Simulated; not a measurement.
## ZrO2: deformation potentials from strained cells

What does a small strain do to the gap and valleys of ZrO2? The cell was relaxed beforehand at this level; its volume lies 1.3 % under that of the starting entry.

Method: DFT PBEsol, scalar-relativistic, plane waves, PAW; PAW set soft_1.

## 1. The starting structure

The structure is monoclinic, space group C2/m (No. 12). Conventional cell: a = 6.122 Å, b = 8.883 Å, c = 5.707 Å, α = 90.00°, β = 121.37°, γ = 90.00°. Zr has 6 O at 2.04 to 2.16 Å nearest. Zr has 6 O at 2.08 to 2.10 Å nearest. O has 3 Zr at 2.08 to 2.10 Å nearest. Nearest to O lie 3 Zr at 2.04 to 2.16 Å. Farther neighbours and most contacts between anions are not listed.

## 2. Tight relaxation

The runs that follow take small differences, which need a base closer to rest than an ordinary relaxation gives.

input.yaml reads:

```yaml
crystal:
  lattice:
    - [5.3940247858, 0.0048507386, 0.010938884]
    - [-1.9240296186, 5.0393146583, 0.009577416]
    - [-1.6938968195, -2.4609238992, 4.862612101]
  atoms:
    - { symbol: Zr, position: [0.3173739664, 0.1826349411, 0.5000053449] }
    - { symbol: Zr, position: [0.6826260336, 0.8173650589, 0.4999946551] }
    - { symbol: Zr, position: [0.5, 0.0, 0.0] }
    - { symbol: O, position: [0.6739222382, 0.1739173712, 0.7689600849] }
    - { symbol: O, position: [0.533118977, 0.3743531985, 0.2859723185] }
    - { symbol: O, position: [0.1256547029, 0.9669260578, 0.7140555402] }
    - { symbol: O, position: [0.466881023, 0.6256468015, 0.7140276815] }
    - { symbol: O, position: [0.8743452971, 0.0330739422, 0.2859444598] }
    - { symbol: O, position: [0.3260777618, 0.8260826288, 0.2310399151] }
kpoints:
  mp_grid: { grid: [4, 4, 4] }
hamiltonian:
  xc: pbesol
  pseudopotentials: { kind: paw, paw: { folder: soft_1 }, xc_functional: pbe }
scf:
  occupations: { method: fixed }
output:
  forces: true
  stress: true
  eigenvalues: true
basis:
  ecutwfc: 600.0
relax:
  adjacent_minimum: "off"
  f_tol: 0.001
  max_steps: 60
  cell: { stress_tol: 0.01 }
```

The run is started by

```sh
> dft run input.yaml --threads 8 --pin off --max-ram 16384MiB --backend cpu --events-out ev --progress --plain --runs-dir out
```

Numbers of over 12 decimals in the logs are rounded to 6 here.

Output:

```text
Engine: dft, aarch64-unknown-linux-gnu
Pseudopotentials: kind: paw
Pseudopotential: Zr, paw, valence charge 12, recommended cutoff 420 eV (normal), soft_1/Zr.paw
Pseudopotential: O, paw, valence charge 6, recommended cutoff 420 eV (normal), soft_1/O.paw
Functional definition: PBEsol
  exchange = pbesol_x
  correlation = pbesol_c
Crystal: 9 atoms, lattice volume = 132.494 Å³
[...]
- { symbol: Zr, position: [0.5, -2.168404344971009e-19, -2.168404344971009e-19] }
    - { symbol: O, position: [0.6739222382, 0.1739173712, 0.768960] }
    - { symbol: O, position: [0.533118977, 0.374353, 0.285972] }
    - { symbol: O, position: [0.125655, 0.966926, 0.714056] }
    - { symbol: O, position: [0.466881, 0.625647, 0.714028] }
    - { symbol: O, position: [0.874345, 0.033074, 0.2859444598] }
    - { symbol: O, position: [0.326078, 0.8260826288, 0.231040] }
[key lines of the parts left out:]
SCF converged after 7 iterations
Free energy (F): -15766.328453 eV
Fermi energy:    6.438862 eV
P = ⅓ Tr σ = -0.0009 GPa (-0.009 kbar)
```

The job ended after 7.4 s (8 threads of Arm Neoverse V1, shared host; peak memory 0.94 GiB).

Little changed from the start: no atom moved by 0.005 Å and no cell edge by 0.1 %.

A gap read on the k-mesh alone can miss the band edges.

This step gave:

```
free energy                         : -15766.3285 eV
pressure                            : -8.95e-4 GPa
energy per atom                     : -1751.8143 eV
volume per atom                     : 14.72 Å³/atom
VBM k                               : 0, 0, 0
CBM k                               : -0.5, -0.5, 0
gap on the ground-state mesh        : 4.067 eV
direct gap on the ground-state mesh : 4.453 eV
```

## 3. Curvature at the band edges

Central differences along 13 directions give the curvature at each extremum. Two step lengths are used, which the caption names.

input.yaml, the sections that differ from step 2:

```yaml
scf:
  occupations: { method: gaussian, width: 0.01 }
  n_extra_bands: 15
output:
  eigenvalues: true
  eigenstates:
    kpoints:
      - [-0.5, -0.5, 0.0]
      - [-0.493132114, -0.502449751, -0.002156736]
      - [-0.499993824, -0.493583745, -0.003133346]
      - [-0.499986072, -0.499987806, 0.00619127]
      - [-0.495139304, -0.497195258, -0.003740653]
      - [-0.495148039, -0.506269212, 0.000690567]
      - [-0.495133823, -0.501723613, 0.002852846]
      - [-0.49515352, -0.501740858, -0.005902932]
      [... 151 more points cut here ...]
checkpoint:
  read: start.run
  write: ck
  compress: false
  write_wavefunctions: false
  write_every: 100000
# crystal, kpoints, hamiltonian, basis: as in step 2
# relax: removed
```

Output:

```text
Warning: checkpoint.read: basis.xc_grid differs: saved 2, current 1 (points along each axis for each point of the dense box; where the key is left out runs that use forces, runs that use the stress, dielectric runs by a finite field, finite-displacement phonons, runs of phonons.displacement_patterns under a GGA or a meta-GGA, phonons by method: dfpt, dielectric runs by the response, runs on support functions, runs on [...]
[...]
--- Band table (eV; the first three rows and the last of 36) ---
  k-point 0: bands = [... 32 lower, 5.9659, 6.0622, 6.3735, 6.4389, 10.9626, 11.4158, 11.6483, 11.8206, ... 11 higher]
  k-point 1: bands = [... 32 lower, 5.7454, 5.7470, 6.1277, 6.3620, 11.2395, 11.4582, 11.5721, 11.7641, ... 11 higher]
  k-point 2: bands = [... 32 lower, 5.6428, 5.7307, 6.0717, 6.2982, 11.1018, 11.4191, 11.7540, 11.7886, ... 11 higher]
  k-point 35: bands = [... 32 lower, 5.7554, 5.8628, 6.0189, 6.0219, 10.9571, 11.1490, 11.7561, 12.0377, ... 11 higher]
[key lines of the parts left out:]
SCF converged after 2 iterations
Free energy (F): -15766.328557 eV
Fermi energy:    8.472500 eV
```

Run time: 13 s. Hardware: 8 threads; peak memory 1.3 GiB; 98 s of CPU time.

This step gave:

* free energy: -15766.3286 eV
* gap: 4.067 eV
* least direct gap at the extrema: 4.453 eV

Principal masses from central differences at 0.008 and 0.03 1/Å; none where several bands meet, where no mass tensor could be fitted or where the gap at the point is too small for a parabola. Band extrema:

```tsv
band	point	k1	k2	k3	valleys in the zone	degeneracy	E - E_VBM (eV)	direct gap there (eV)	m1 (m_e)	m2 (m_e)	m3 (m_e)	DOS mass of one valley (m_e)	conductivity mass (m_e)	non-parabolicity (1/eV)
conduction	Y	-0.5	-0.5	0	1	1	4.067	4.453	0.856	1.94	2.41	1.59	1.43	-
conduction	Γ	0	0	0	1	1	4.524	4.524	0.993	1.23	5.6	1.9	1.5	-
valence	Γ	0	0	0	1	1	0	4.524	1.05	4.3	12.2	3.8	2.36	-
```

The refined gap is 4.067 eV, within a few meV of the value on the ground-state mesh.

## 4. Strained cell: uniform, +0.5 %

Uniform scaling of the cell gives the volume potentials and the stiffness against it.

The cell differs from the one that the last finished run ended in (a 5.394 → 5.421 Å, b 5.394 → 5.421 Å, c 5.707 → 5.736 Å).

input.yaml reads:

```yaml
crystal:
  lattice:
    - [5.4209949097, 0.0048749923, 0.0109935784]
    - [-1.9336497667, 5.0645112316, 0.0096253031]
    - [-1.7023663036, -2.4732285187, 4.8869251615]
  atoms:
    - { symbol: Zr, position: [0.3173739664, 0.1826349411, 0.5000053449] }
    - { symbol: Zr, position: [0.6826260336, 0.8173650589, 0.4999946551] }
    - { symbol: Zr, position: [0.5, 0.0, 0.0] }
    - { symbol: O, position: [0.6739222382, 0.1739173712, 0.7689600849] }
    - { symbol: O, position: [0.533118977, 0.3743531985, 0.2859723185] }
    - { symbol: O, position: [0.1256547029, 0.9669260578, 0.7140555402] }
    - { symbol: O, position: [0.466881023, 0.6256468015, 0.7140276815] }
    - { symbol: O, position: [0.8743452971, 0.0330739422, 0.2859444598] }
    - { symbol: O, position: [0.3260777618, 0.8260826288, 0.2310399151] }
kpoints:
  mp_grid: { grid: [4, 4, 4] }
hamiltonian:
  xc: pbesol
  pseudopotentials: { kind: paw, paw: { folder: soft_1 }, xc_functional: pbe }
scf:
  occupations: { method: gaussian, width: 0.01 }
  n_extra_bands: 9
output:
  forces: true
  stress: true
  eigenvalues: true
  eigenstates: { kpoints: [[0.5, 0.5, 0.0], [0.0, 0.0, 0.0], [0.0, 0.0, 0.0]] }
  write_potential: true
  volumetric_format: npy
basis:
  ecutwfc: 600.0
relax:
  adjacent_minimum: "off"
  f_tol: 0.002
  max_steps: 30
```

Output:

```text
[...]
- { symbol: Zr, position: [0.682749, 0.817243, 0.499996] }
    - { symbol: Zr, position: [0.5, 0.0, 0.0] }
    - { symbol: O, position: [0.670844, 0.170839, 0.767488] }
    - { symbol: O, position: [0.532889, 0.374408, 0.286394] }
    - { symbol: O, position: [0.125594, 0.967129, 0.713617] }
    - { symbol: O, position: [0.467111, 0.625592, 0.713606] }
    - { symbol: O, position: [0.874406, 0.032871, 0.286383] }
    - { symbol: O, position: [0.329156, 0.829161, 0.232512] }
[key lines of the parts left out:]
SCF converged after 4 iterations
Free energy (F): -15766.315247 eV
Fermi energy:    8.285647 eV
P = ⅓ Tr σ = -2.0919 GPa (-20.919 kbar)
```

Elapsed: 16 s, on 8 threads; peak memory 0.95 GiB.

Step by step:

```tsv
step	energy less that of the first step (eV)	largest force component (eV/Å)
1	0.0000	0.1457
2	-0.0024	0.0775
3	-0.0036	0.0086
4	-0.0036	0.0043
5	-0.0036	0.0009
```

Forces are held to the 2 operations that the run works with; a distortion that breaks them can't arise in this run.

The atoms that moved most (Å):

```tsv
atom	dx	dy	dz	length
O4	-0.008	-0.012	-0.007	0.016
O9	0.008	0.012	0.007	0.016
```

The relaxed structure:

```
Zr O
1.0
     5.42099    0.00487    0.01099
    -1.93365    5.06451    0.00963
    -1.70237   -2.47323    4.88693
Zr O
3 6
Cartesian
  0.5152 -0.3095 2.4487
  1.2697 2.9057 2.4588
  2.7105 0.0024 0.0055
  1.9998 -1.0297 3.7597
  1.6773 1.1905 1.4090
  -2.4041 3.1337 3.4981
  0.1077 1.4057 3.4985
  4.1891 -0.5376 1.4095
  -0.2148 3.6258 1.1479
```

From the run's Fermi level; bands 1 to 36 are filled. Levels at the listed points:

```tsv
k1	k2	k3	band 34 (eV)	band 35 (eV)	band 36 (eV)	band 37 (eV)	band 38 (eV)	band 39 (eV)
0.5	0.5	0	-2.504	-2.422	-2.393	2.024	2.8	2.921
0	0	0	-2.4	-2.073	-2.024	2.449	2.887	3.147
0	0	0	-2.4	-2.073	-2.024	2.449	2.887	3.147
```

The pressure is -2.09 GPa.

## 5. Strained cell: uniform, -0.5 %

The same strain reversed: the difference of the two runs gives the linear term.

The cell differs from the one that the last finished run ended in (a 5.421 → 5.367 Å, b 5.421 → 5.367 Å, c 5.736 → 5.679 Å).

input.yaml: that of step 4 with these lines changed.

```diff
@@ -2,5 +2,5 @@
   lattice:
-    - [5.4209949097, 0.0048749923, 0.0109935784]
-    - [-1.9336497667, 5.0645112316, 0.0096253031]
-    - [-1.7023663036, -2.4732285187, 4.8869251615]
+    - [5.3670546619, 0.0048264849, 0.0108841896]
+    - [-1.9144094705, 5.014118085, 0.0095295289]
+    - [-1.6854273354, -2.4486192797, 4.8382990405]
   atoms:
```

Output:

```text
[...]
Crystal: 9 atoms, lattice volume = 130.517 Å³
Basis set: ecut = 600 eV, 4351 PW (Γ), exchange–correlation on 90×90×96 points (8 copies of the dense FFT grid, shifted against one another)
Bands: 45, of which v1, the nominal top of the filled ones, is band 36 counted from 1 (35 counted from 0)
Symmetry: 2 space group operations
[...]
- { symbol: Zr, position: [0.682488, 0.817503, 0.499995] }
    - { symbol: Zr, position: [0.5, -2.168404344971009e-19, 0.0] }
    - { symbol: O, position: [0.677025, 0.177020, 0.770481] }
    - { symbol: O, position: [0.533346, 0.374332, 0.285561] }
    - { symbol: O, position: [0.125672, 0.966681, 0.714455] }
    - { symbol: O, position: [0.466654, 0.625668, 0.714439] }
    - { symbol: O, position: [0.874328, 0.033319, 0.285545] }
    - { symbol: O, position: [0.322975, 0.822980, 0.229519] }
[key lines of the parts left out:]
SCF converged after 4 iterations
Free energy (F): -15766.314860 eV
Fermi energy:    8.661425 eV
P = ⅓ Tr σ = 2.2301 GPa (22.301 kbar)
```

Wall time 15 s (8 threads); peak memory 0.93 GiB; 1.9 min of CPU time.

The steps of the relaxation:

```tsv
step	energy less that of the first step (eV)	largest force component (eV/Å)
1	0.0000	0.1524
2	-0.0028	0.0744
3	-0.0037	0.0092
4	-0.0038	0.0043
5	-0.0038	0.0010
```

Forces are held to the 2 operations that the run works with; a distortion that breaks them can't arise in this run.

The atoms that moved most (Å):

```tsv
atom	dx	dy	dz	length
O9	-0.008	-0.012	-0.007	0.016
O4	0.008	0.012	0.007	0.016
```

The relaxed structure:

```
Zr O
1.0
     5.36705    0.00483    0.01088
    -1.91441    5.01412    0.00953
    -1.68543   -2.44862    4.83830
Zr O
3 6
Direct
  0.31751 0.18250 0.50000
  0.68249 0.81750 0.50000
  0.50000 0.00000 0.00000
  0.67702 0.17702 0.77048
  0.53335 0.37433 0.28556
  0.12567 0.96668 0.71446
  0.46665 0.62567 0.71444
  0.87433 0.03332 0.28554
  0.32298 0.82298 0.22952
```

From the run's Fermi level; bands 1 to 36 are filled. Levels at the listed points:

```tsv
k1	k2	k3	band 34 (eV)	band 35 (eV)	band 36 (eV)	band 37 (eV)	band 38 (eV)	band 39 (eV)
0.5	0.5	0	-2.551	-2.447	-2.442	2.041	2.919	3.036
0	0	0	-2.419	-2.124	-2.041	2.533	3.002	3.205
0	0	0	-2.419	-2.124	-2.041	2.533	3.002	3.205
```

The pressure is 2.23 GPa.

## 6. Strained cell: along x, +0.5 %

A stretch along x gives the potentials and stresses for that axis.

The cell differs from the one that the last finished run ended in (a 5.367 → 5.421 Å, b 5.367 → 5.398 Å, c 5.679 → 5.710 Å).

input.yaml: that of step 5 with these lines changed.

```diff
@@ -2,5 +2,5 @@
   lattice:
-    - [5.3670546619, 0.0048264849, 0.0108841896]
-    - [-1.9144094705, 5.014118085, 0.0095295289]
-    - [-1.6854273354, -2.4486192797, 4.8382990405]
+    - [5.4209949097, 0.0048507386, 0.010938884]
+    - [-1.9336497667, 5.0393146583, 0.009577416]
+    - [-1.7023663036, -2.4609238992, 4.862612101]
   atoms:
```

Output:

```text
[...]
Crystal: 9 atoms, lattice volume = 133.157 Å³
Basis set: ecut = 600 eV, 4453 PW (Γ), exchange–correlation on 90×90×96 points (8 copies of the dense FFT grid, shifted against one another)
Bands: 45, of which v1, the nominal top of the filled ones, is band 36 counted from 1 (35 counted from 0)
Symmetry: 2 space group operations
[...]
- { symbol: Zr, position: [0.683416, 0.818206, 0.500942] }
    - { symbol: Zr, position: [0.500000, 0.0, -2.168404344971009e-19] }
    - { symbol: O, position: [0.672558, 0.173460, 0.768588] }
    - { symbol: O, position: [0.532726, 0.374555, 0.285943] }
    - { symbol: O, position: [0.125666, 0.966248, 0.713588] }
    - { symbol: O, position: [0.467274, 0.625445, 0.714057] }
    - { symbol: O, position: [0.874334, 0.033752, 0.286412] }
    - { symbol: O, position: [0.327442, 0.826540, 0.231412] }
[key lines of the parts left out:]
SCF converged after 5 iterations
Free energy (F): -15766.326194 eV
Fermi energy:    8.407974 eV
P = ⅓ Tr σ = -0.7563 GPa (-7.563 kbar)
```

Run time: 17 s. Hardware: 8 threads; peak memory 0.95 GiB.

Relaxation path:

```tsv
step	energy less that of the first step (eV)	largest force component (eV/Å)
1	0.0000	0.0772
2	-0.0007	0.0361
3	-0.0009	0.0099
4	-0.0009	0.0050
5	-0.0009	0.0005
```

The run keeps the 2 symmetry operations that it works with, so distortions that break them were not tested.

The relaxed structure:

```xyz
9
Lattice="5.4210 0.0049 0.0109 -1.9336 5.0393 0.0096 -1.7024 -2.4609 4.8626" Properties=species:S:1:pos:R:3 pbc="T T T"
Zr    0.5151   -0.3105    2.4319
Zr    1.2699    2.8937    2.4512
Zr    2.7105    0.0024    0.0055
O     2.0021   -1.0141    3.7464
O     1.6769    1.1864    1.3998
O    -2.4019    3.1138    3.4805
O     0.1081    1.3968    3.4833
O     4.1869   -0.5305    1.4026
O    -0.2171    3.5973    1.1368
```

From the run's Fermi level; bands 1 to 36 are filled. Levels at the listed points:

```tsv
k1	k2	k3	band 34 (eV)	band 35 (eV)	band 36 (eV)	band 37 (eV)	band 38 (eV)	band 39 (eV)
0.5	0.5	0	-2.511	-2.43	-2.405	2.03	2.845	2.961
0	0	0	-2.4	-2.086	-2.03	2.49	2.923	3.164
0	0	0	-2.4	-2.086	-2.03	2.49	2.923	3.164
```

From the first step to the last the energy fell by 0.001 eV, and the largest move was 0.006 Å (O9 and 1 other atom alike).

## 7. Strained cell: along x, -0.5 %

The same strain reversed: the difference of the two runs gives the linear term.

The cell differs from the one that the last finished run ended in (a 5.421 → 5.367 Å; other edges change by under 0.2 %).

input.yaml: that of step 6 with these lines changed.

```diff
@@ -2,5 +2,5 @@
   lattice:
-    - [5.4209949097, 0.0048507386, 0.010938884]
-    - [-1.9336497667, 5.0393146583, 0.009577416]
-    - [-1.7023663036, -2.4609238992, 4.862612101]
+    - [5.3670546619, 0.0048507386, 0.010938884]
+    - [-1.9144094705, 5.0393146583, 0.009577416]
+    - [-1.6854273354, -2.4609238992, 4.862612101]
   atoms:
```

Output:

```text
[...]
Crystal: 9 atoms, lattice volume = 131.832 Å³
Basis set: ecut = 600 eV, 4403 PW (Γ), exchange–correlation on 90×90×96 points (8 copies of the dense FFT grid, shifted against one another)
Bands: 45, of which v1, the nominal top of the filled ones, is band 36 counted from 1 (35 counted from 0)
Symmetry: 2 space group operations
[...]
- { symbol: Zr, position: [0.681815, 0.816506, 0.499011] }
    - { symbol: Zr, position: [0.5, 2.168404344971009e-19, 0.0] }
    - { symbol: O, position: [0.675296, 0.174366, 0.769336] }
    - { symbol: O, position: [0.533573, 0.374164, 0.286042] }
    - { symbol: O, position: [0.125643, 0.967627, 0.714529] }
    - { symbol: O, position: [0.466427, 0.625836, 0.713958] }
    - { symbol: O, position: [0.874357, 0.032373, 0.285471] }
    - { symbol: O, position: [0.324704, 0.825634, 0.230664] }
[key lines of the parts left out:]
SCF converged after 5 iterations
Free energy (F): -15766.326183 eV
Fermi energy:    8.537942 eV
P = ⅓ Tr σ = 0.7693 GPa (7.693 kbar)
```

Wall time 18 s (8 threads); peak memory 0.94 GiB; 2.3 min of CPU time.

Relaxation path:

```tsv
step	energy less that of the first step (eV)	largest force component (eV/Å)
1	0.0000	0.0799
2	-0.0007	0.0352
3	-0.0009	0.0114
4	-0.0009	0.0060
5	-0.0009	0.0006
```

Forces are held to the 2 operations that the run works with; a distortion that breaks them can't arise in this run.

Final coordinates:

```xyz
9
Lattice="5.3671 0.0049 0.0109 -1.9144 5.0393 0.0096 -1.6854 -2.4609 4.8626" Properties=species:S:1:pos:R:3 pbc="T T T"
Zr    0.5121   -0.3067    2.4414
Zr    1.2552    2.8899    2.4418
Zr    2.6835    0.0024    0.0055
O     1.9939   -1.0113    3.7500
O     1.6653    1.1842    1.4003
O    -2.3824    3.1184    3.4851
O     0.1019    1.3991    3.4828
O     4.1496   -0.5351    1.3980
O    -0.2267    3.5946    1.1331
```

From the run's Fermi level; bands 1 to 36 are filled. Levels at the listed points:

```tsv
k1	k2	k3	band 34 (eV)	band 35 (eV)	band 36 (eV)	band 37 (eV)	band 38 (eV)	band 39 (eV)
0.5	0.5	0	-2.544	-2.441	-2.433	2.037	2.872	2.994
0	0	0	-2.421	-2.112	-2.037	2.49	2.963	3.187
0	0	0	-2.421	-2.112	-2.037	2.49	2.963	3.187
```

## 8. Strained cell: along y, +0.5 %

A stretch along y gives the potentials and stresses for that axis.

The cell differs from the one that the last finished run ended in (a 5.367 → 5.394 Å, b 5.391 → 5.418 Å; other edges change by under 0.2 %).

input.yaml: that of step 7 with these lines changed.

```diff
@@ -2,5 +2,5 @@
   lattice:
-    - [5.3670546619, 0.0048507386, 0.010938884]
-    - [-1.9144094705, 5.0393146583, 0.009577416]
-    - [-1.6854273354, -2.4609238992, 4.862612101]
+    - [5.3940247858, 0.0048749923, 0.010938884]
+    - [-1.9240296186, 5.0645112316, 0.009577416]
+    - [-1.6938968195, -2.4732285187, 4.862612101]
   atoms:
```

Output:

```text
[...]
Crystal: 9 atoms, lattice volume = 133.157 Å³
Basis set: ecut = 600 eV, 4451 PW (Γ), exchange–correlation on 90×90×96 points (8 copies of the dense FFT grid, shifted against one another)
Bands: 45, of which v1, the nominal top of the filled ones, is band 36 counted from 1 (35 counted from 0)
Symmetry: 2 space group operations
[...]
- { symbol: Zr, position: [0.681963, 0.816401, 0.499051] }
    - { symbol: Zr, position: [0.5, -2.168404344971009e-19, 0.0] }
    - { symbol: O, position: [0.673221, 0.172319, 0.768739] }
    - { symbol: O, position: [0.533508, 0.374201, 0.286503] }
    - { symbol: O, position: [0.125575, 0.967537, 0.713977] }
    - { symbol: O, position: [0.466492, 0.625799, 0.713497] }
    - { symbol: O, position: [0.874425, 0.032463, 0.286023] }
    - { symbol: O, position: [0.326779, 0.827681, 0.231261] }
[key lines of the parts left out:]
SCF converged after 5 iterations
Free energy (F): -15766.326572 eV
Fermi energy:    8.411739 eV
P = ⅓ Tr σ = -0.6668 GPa (-6.668 kbar)
```

Elapsed: 17 s, on 8 threads; peak memory 0.95 GiB.

From the run's Fermi level; bands 1 to 36 are filled. Levels at the listed points:

```tsv
k1	k2	k3	band 34 (eV)	band 35 (eV)	band 36 (eV)	band 37 (eV)	band 38 (eV)	band 39 (eV)
0.5	0.5	0	-2.519	-2.437	-2.412	2.035	2.844	2.958
0	0	0	-2.401	-2.088	-2.035	2.481	2.92	3.174
0	0	0	-2.401	-2.088	-2.035	2.481	2.92	3.174
```

[end of part 1 of 2]

[Launcher and loader lines and one remark on files are left out of these logs.]

[Logs are printed without paths, hosts, clocks, repeated set-up lines and the standing remarks that a program may print on its own settings, such as how far it seeks lower states.]

[Hosts, paths, dates, database ids (printed as entryN), source tags and the programs' standing remarks are cut or masked in the printed files.]
